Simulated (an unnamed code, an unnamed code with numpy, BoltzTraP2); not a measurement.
# HfO2: |S| of electrons against n = N_ionised, fitted and tested on a withheld row

System: HfO2, 4 Hf and 8 O in the cell, space group P2_1/c. Cell as run: a = 5.118, b = 5.186, c = 5.284 Å, angles 90.0, 99.4, 90.0°, 12 atoms. From the study “HfO2: polar coupling, polarons and model mobilities”.

Method: DFT PBEsol, scalar-relativistic, plane waves, PAW (unnamed code). Settings shared by all rows: cutoff 420 eV. The continuum model cannot tell whether a carrier traps itself on a few atoms, as holes do in many halides and oxides. Two models stand side by side: the polaron model dresses the carrier and counts polar modes alone, while the relaxation-time model keeps the bare mass and adds acoustic and impurity scattering, so their mobilities need not agree. Hellwarth's formula also reads low where kT is well under the phonon energy, by about 3kT/2ħω. These are closed-form models on parabolic, isotropic bands, good for trends.

Parabolic valleys; elastic rates added, polar scattering with in-scattering (Rode's ladder).

Results; the value marked ? is withheld:

```csv
n = N_ionised (cm⁻³),|S| of electrons (μV/K)
1.000e15,1093
1.000e16,895
1.000e17,?
1.000e18,501
1.000e19,310
1.000e20,134
```

Q: Fit the rows given and predict the |S| of electrons at n = N_ionised = 1.000e17 cm⁻³.

**Law.** For a non-degenerate semiconductor the Seebeck coefficient moves by (k/e) ln 10 = 198 μV/K for each decade of carriers, a straight line in log10 n. Only rows with |S| over 200 μV/K (a picked bound, near the onset of degeneracy) and past any maximum of |S| are used. In symbols, S = c0 + c1 log10 n, with |S| of electrons in μV/K.

**Fit.** Least squares on 4 rows: the means are 17 for log10 n and 699.75 for the value; the sums about the means are Sxx = 10 and Sxy = -1960. So c1 = Sxy/Sxx = -196 and c0 = 699.75 − c1 × 17 = 4031.75.

```csv
n = N_ionised (cm⁻³),log10 n,computed,fit,computed − fit
1.000e15,15,1093,1091.8,1.2
1.000e16,16,895,895.8,-0.8
1.000e18,18,501,503.8,-2.8
1.000e19,19,310,307.8,2.2
```

The slope is -196 μV/K a decade, 99 % of the non-degenerate 198.

**Prediction.** At n = N_ionised = 1.000e17 cm⁻³, log10 n = 17, so the law predicts 699.8 μV/K. The computed value is 697 μV/K, 2.8 below the prediction (0.4 % of it). The row lies between fitted rows, so this is an interpolation. The miss is 1.4 times the rms residual of the fit, 1.9.

Measured cost of this study's runs, whether or not they are used above (PBEsol, HfO2, 12 atoms), all on 4 threads of Arm Neoverse V2, shared host:

| program | run | k-mesh | cutoff | dense mesh | runs | wall time |
| --- | --- | --- | --- | --- | --- | --- |
| unnamed code | SCF | 4×4×4 | 420 eV | – | 2 | 7 to 40 s each |
| unnamed code | relaxation of atoms | 6×6×6 | 420 eV | – | 1 | 2.1 min |
| unnamed code | SCF, dense-mesh levels and bands, from a saved state | 6×6×6 | 420 eV | 10×8×8 | 1 | 57 s |
| unnamed code | SCF and states at listed k-points, from a saved state | 6×6×6 | 420 eV | – | 1 | 41 s |
| BoltzTraP2 | BoltzTraP2 interpolation and integration | – | – | 10×8×8 | 1 | 4.1 s |
| unnamed code | relaxation of atoms and states at listed k-points | 4×4×4 | 420 eV | – | 8 | 28 to 45 s each |
| unnamed code | DFPT phonons | 6×6×6 | 420 eV | – | 1 | 17 min |

Each time is that of one step. Some steps read the files of earlier runs, which need not all be listed here.

[Launcher and loader lines and one remark on files are left out of these logs.]

[Logs are printed without paths, hosts, clocks, repeated set-up lines and the standing remarks that a program may print on its own settings, such as how far it seeks lower states.]

[Hosts, paths, dates, database ids (printed as entryN), source tags and the programs' standing remarks are cut or masked in the printed files.]
